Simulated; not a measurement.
# TiC (Fm-3m): optical mode 1 T1u, moving along [-110] against strain, fitted and tested on a withheld row

The database entry behind the starting cell differs from later determinations by our own check (0.1 to 0.3 % short, probably kX units), so it need not match the best structure at ambient conditions.

System: TiC (Fm-3m), 1 C and 1 Ti in the cell. From the study “TiC (Fm-3m) under uniaxial strain along [110]”.

Method: DFT PBEsol, scalar-relativistic, plane waves, PAW; PAW set soft_1. Settings shared by all rows: cutoff 420 eV, 16×16×16 k-mesh. These are harmonic frequencies at zero temperature: anharmonic shifts, linewidths and thermal expansion are left out. The PAW files were made for PBE; the program adapts parts of them to the functional of the run, but their partial waves stay those of PBE, an approximation that was not tested in this session. Only the zone centre was solved, so an instability at another wavevector cannot show here.

Optical modes are counted from below at rest and tracked from member to member by their patterns, and modes that stay within 0.3 cm⁻¹ of each other stand once; labels, where given, are those at rest; the edges not held and the atoms are relaxed in each cell; all runs use 16×16×16 k points and Methfessel-Paxton smearing of 0.2 eV.

Results; the value marked ? is withheld:

```csv
strain (%),"optical mode 1 T1u, moving along [-110] (cm⁻¹)"
-4,612.6
-3,596.8
-2,?
-1,561.0
0,542.5
1,524.8
2,508.7
3,493.6
4,478.2
```

Q: Fit the rows given and predict the optical mode 1 T1u, moving along [-110] at strain = -2 %.

**Law.** A mode that keeps its pattern shifts smoothly with strain, linearly at first; a cubic holds the slope and its change. In symbols, ω = c0 + c1 x + c2 x² + c3 x³, x in %, with optical mode 1 T1u, moving along [-110] in cm⁻¹.

**Fit.** Least squares on 8 rows gives c0 = 542.902, c1 = -17.827, c2 = 0.18067 and c3 = 0.065106.

```csv
strain (%),computed,fit,computed − fit
-4,612.6,612.93,-0.33
-3,596.8,596.25,0.55
-1,561.0,560.84,0.16
0,542.5,542.90,-0.40
1,524.8,525.32,-0.52
2,508.7,508.49,0.21
3,493.6,492.80,0.80
4,478.2,478.65,-0.45
```

At zero strain the mode shifts by -17.8 cm⁻¹, or -3.28 %, for each percent of strain.

**Prediction.** At strain = -2 % the law predicts 578.76 cm⁻¹. The computed value is 579.2 cm⁻¹, 0.44 above the prediction (0.1 % of it). The row lies between fitted rows, so this is an interpolation. The miss is about equal to the rms residual of the fit, 0.47.

Wall times in the study that this comes from, which may hold more runs than are used here (PBEsol, TiC, 2 atoms, k-mesh 16×16×16, cutoff 420 eV), all on 4 threads of Intel Xeon at 2.70GHz, shared host:

| run | runs | wall time |
| --- | --- | --- |
| cell relaxation | 10 | 3.5 to 20 s each |
| DFPT phonons | 9 | 8.2 to 38 s each |

[Logs are printed without paths, hosts, clocks, repeated set-up lines and the standing remarks that a program may print on its own settings, such as how far it seeks lower states.]

[Hosts, paths, dates, database ids (printed as entryN), source tags and the programs' standing remarks are cut or masked in the printed files.]
